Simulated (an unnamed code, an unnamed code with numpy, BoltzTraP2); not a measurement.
## ZnO: Seebeck coefficient, 600 K against p-type doping, fitted and tested on a withheld row

System: ZnO, 2 Zn and 2 O in the cell, space group P6_3mc. Cell as run: a = 3.249, b = 3.249, c = 5.206 Å, angles 90.0, 90.0, 120.0°, 4 atoms. From the study “ZnO: band edges, effective masses and transport”.

Method: DFT PBE, scalar-relativistic, plane waves, PAW (unnamed code). Settings shared by all rows: cutoff 420 eV, Gaussian occupations. Semilocal functionals usually give gaps that are too small, and light masses that are too light along with them. The cell is held at the given size, where this functional leaves a pressure of 4.9 GPa; gaps, masses and elastic constants belong to that cell.

Boltzmann transport in rigid bands with a constant relaxation time, without phonon drag. Mean of the diagonal.

Results; the value marked ? is withheld:

| p-type doping (cm⁻³) | Seebeck coefficient, 600 K (μV/K) |
| --- | --- |
| 1.000e17 | 449.7 |
| 1.000e18 | 737.9 |
| 3.000e18 | 649.8 |
| 1.000e19 | ? |
| 3.000e19 | 452.9 |
| 1.000e20 | 351.2 |
| 3.000e20 | 261.8 |
| 1.000e21 | 173.6 |

Q: What Seebeck coefficient, 600 K should the row at p-type doping = 1.000e19 cm⁻³ hold? Fit a suitable law to the other rows.

**Law.** For a non-degenerate semiconductor the Seebeck coefficient moves by (k/e) ln 10 = 198 μV/K for each decade of carriers, a straight line in log10 n. Only rows with |S| over 200 μV/K (a picked bound, near the onset of degeneracy) and past any maximum of |S| are used. In symbols, S = c0 + c1 log10 n, with Seebeck coefficient, 600 K in μV/K.

**Fit.** Least squares on 4 rows: the means are 19.6077 for log10 n and 428.925 for the value; the sums about the means are Sxx = 2.20515 and Sxy = -428.65. So c1 = Sxy/Sxx = -194.386 and c0 = 428.925 − c1 × 19.6077 = 4240.4.

| p-type doping (cm⁻³) | log10 n | computed | fit | computed − fit |
| --- | --- | --- | --- | --- |
| 3.000e18 | 18.477 | 649.8 | 648.73 | 1.07 |
| 3.000e19 | 19.477 | 452.9 | 454.34 | -1.44 |
| 1.000e20 | 20 | 351.2 | 352.68 | -1.48 |
| 3.000e20 | 20.477 | 261.8 | 259.96 | 1.84 |

The slope is -194 μV/K a decade, 98 % of the non-degenerate 198.

**Prediction.** At p-type doping = 1.000e19 cm⁻³, log10 n = 19, so the law predicts 547.07 μV/K. The computed value is 547.0 μV/K, within one unit of its last digit of the prediction. The row lies between fitted rows, so this is an interpolation. The miss is of the size of the rounding of the printed values.

Wall times in the study that this comes from, which may hold more runs than are used here (unnamed code, PBE, ZnO, 4 atoms, cutoff 420 eV), all on 2 threads of Arm Neoverse V2, shared host:

| run | k-mesh | dense mesh | wall time |
| --- | --- | --- | --- |
| SCF | 6×6×4 | – | 0.99 s |
| relaxation of atoms | 9×9×6 | – | 10 s |
| SCF | 9×9×6 | – | 2.4 s |
| SCF, dense-mesh levels and bands, from a saved state | 9×9×6 | 24×24×12 | 19 s |
| SCF and states at listed k-points, from a saved state | 9×9×6 | – | 6.2 s |

[Hosts, paths, dates, database ids (printed as entryN), source tags and the programs' standing remarks are cut or masked in the printed files.]
